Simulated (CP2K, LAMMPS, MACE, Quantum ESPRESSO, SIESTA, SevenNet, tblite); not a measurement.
# Bulk modulus two ways: amorphous Zn25Hg15S40 (80 atoms), QE, PBE

The cell holds 80 atoms (25 Zn, 15 Hg and 40 S). Recipe: 80 atoms (25 Zn, 15 Hg, 40 S) placed at random at 5.51 g/cm³, melted at 2500 K for 10 ps at fixed volume with the Stillinger-Weber II-VI potential (Zhou et al., Phys. Rev. B 88, 085309 (2013)). Quenched from 2500 K to 300 K at 3 K/ps and fixed volume, held 5 ps, then minimised at fixed cell. Then the atoms were relaxed with MACE MP-0b3 medium in the fixed cell.

Calculated with Quantum ESPRESSO 7.5: PBE; plane waves, SSSP efficiency, 60/480 Ry; k-points Γ. The cell is scaled evenly by ±3 % in volume, and MACE MP-0b3 medium relaxes the atoms at each volume before the single point.

| volume (Å³/atom) | energy less the middle row's (meV/atom) | pressure (GPa) |
| --- | --- | --- |
| 21.634 | 12.449 | 3.071 |
| 22.303 | 0.000 | 1.824 |
| 22.972 | -13.872 | 1.024 |

**Question.** Find the bulk modulus at the middle volume from the pressures and from the energies, and check the printed pressure against the slope of the energy (1 meV/Å³ = 0.16022 GPa).

Worked:

The step is h = 0.6691 Å³. From pressures: B = −V dP/dV = 22.303 × (3.071 − (1.024)) / (2 × 0.6691) = 34.1 GPa.

From energies: B = V d²E/dV² = 22.303 × (12.449 + (-13.872)) / 0.6691² = -70.92 meV/Å³ = -11.4 GPa.

Slope: P = −dE/dV = −(-13.872 − (12.449)) / (2 × 0.6691) = 19.7 meV/Å³ = 3.15 GPa, against 1.82 GPa printed.

The pressure doesn't fall steadily, or the energy curves downwards, so these three points don't lie on one smooth branch.

The modulus from energies lies 133 % under that from pressures.

A central difference over ±3 % overstates P by about B(1 + B′)(0.03)²/6, some 0.03 GPa for B′ = 4, which is small against the gap found. The atoms follow MACE MP-0b3 medium, so this level's forces do work along the path, which enters the energies but not the printed pressures. A stress printed at a finite cutoff holds the number of plane waves fixed and tends to come out low, which is the sign found here.

Limits: three points, a static cell at zero temperature, the cell shape held; the modulus is that at 1.8 GPa, not at zero pressure.

Wall times in the study that this comes from, which may hold more runs than are used here (Zn5Hg3S8, 80 atoms), on shared hosts:

| program | run | level | k-mesh | hardware | runs | wall time |
| --- | --- | --- | --- | --- | --- | --- |
| Quantum ESPRESSO's pw.x | SCF | PBE | 1×1×1 | 4 MPI ranks of Arm Neoverse V1 | 3 | 11 to 13 min each |

[Hosts, paths, dates, database ids (printed as entryN), source tags and the programs' standing remarks are cut or masked in the printed files.]
